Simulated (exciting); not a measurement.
Two BSE runs for the B K edge of RbBe2BO3F2, space group R32. Run A: exciting, all-electron LAPW+lo, LDA, exchange and screened direct term (singlet BSE), 3×3×3 shifted k points, 43 conduction bands, |G+q| up to 3 bohr⁻¹, full RPA screening with nempty = 75, Lorentzian half width 0.45 eV. Run B differs in one setting: k mesh, kernel cutoff, basis, band set, screening or width.

Energy from the Kohn–Sham onset, core level to the lowest empty state found on the meshes used; one zero for both, scaled to A's maximum:

```
E (eV)     A     B
 -10.0  0.01  0.03
  -9.5  0.01  0.03
  -9.0  0.01  0.04
  -8.5  0.02  0.05
  -8.0  0.02  0.06
  -7.5  0.03  0.08
  -7.0  0.05  0.11
  -6.5  0.07  0.15
  -6.0  0.14  0.21
  -5.5  0.33  0.29
  -5.0  0.91  0.35
  -4.5  0.63  0.34
  -4.0  0.23  0.26
  -3.5  0.11  0.20
  -3.0  0.07  0.15
  -2.5  0.05  0.13
  -2.0  0.04  0.11
  -1.5  0.04  0.11
  -1.0  0.05  0.12
  -0.5  0.07  0.14
   0.0  0.11  0.17
   0.5  0.16  0.21
   1.0  0.24  0.26
   1.5  0.39  0.32
   2.0  0.52  0.38
   2.5  0.69  0.42
   3.0  0.61  0.41
   3.5  0.49  0.38
   4.0  0.39  0.34
   4.5  0.28  0.29
   5.0  0.21  0.25
   5.5  0.19  0.23
   6.0  0.21  0.21
   6.5  0.22  0.20
   7.0  0.18  0.19
   7.5  0.16  0.18
   8.0  0.18  0.17
   8.5  0.17  0.16
   9.0  0.16  0.15
   9.5  0.13  0.13
  10.0  0.11  0.12
  10.5  0.10  0.11
  11.0  0.09  0.10
  11.5  0.08  0.09
  12.0  0.08  0.09
  12.5  0.07  0.08
  13.0  0.07  0.08
  13.5  0.08  0.08
  14.0  0.07  0.08
  14.5  0.07  0.07
  15.0  0.06  0.07
  15.5  0.06  0.07
  16.0  0.07  0.07
  16.5  0.07  0.07
  17.0  0.07  0.07
  17.5  0.07  0.07
  18.0  0.07  0.06
```

Q: Which is the likeliest?

The half width (eV) from 0.45 to 1.35. Against run A the r.m.s. difference is 41 %. The highest maximum lies at 2.7 eV (0.42), against -4.9 eV (1.00). Only the width of each line changes; the area stays. A table step wider than the lines misses their tops. Other settings could leave a like mark; this is the change that was made.

Measured cost of this study's runs, whether or not they are used above (exciting, LDA, LAPW, RbBe2BO3F2, 9 atoms, k-mesh 3×3×3), on shared hosts:

| run | empty bands | hardware | runs | wall time |
| --- | --- | --- | --- | --- |
| SCF | – | 4 MPI ranks of Arm Neoverse V1 | 2 | 5 to 5.1 min each |
| core-level BSE | 43 | 4 MPI ranks of Arm Neoverse V1 | 1 | 45 min |
| core-level BSE, from stored matrix elements | 43 | 4 threads of Arm Neoverse V1 | 1 | 10 s |

Each time is that of one step. Some steps read the files of earlier runs, which need not all be listed here.

[Banner, clock and machine lines of the logs are left out without a mark of their own.]

[Logs are printed without paths, hosts, clocks, repeated set-up lines and the standing remarks that a program may print on its own settings, such as how far it seeks lower states.]

[Hosts, paths, dates, database ids (printed as entryN), source tags and the programs' standing remarks are cut or masked in the printed files.]
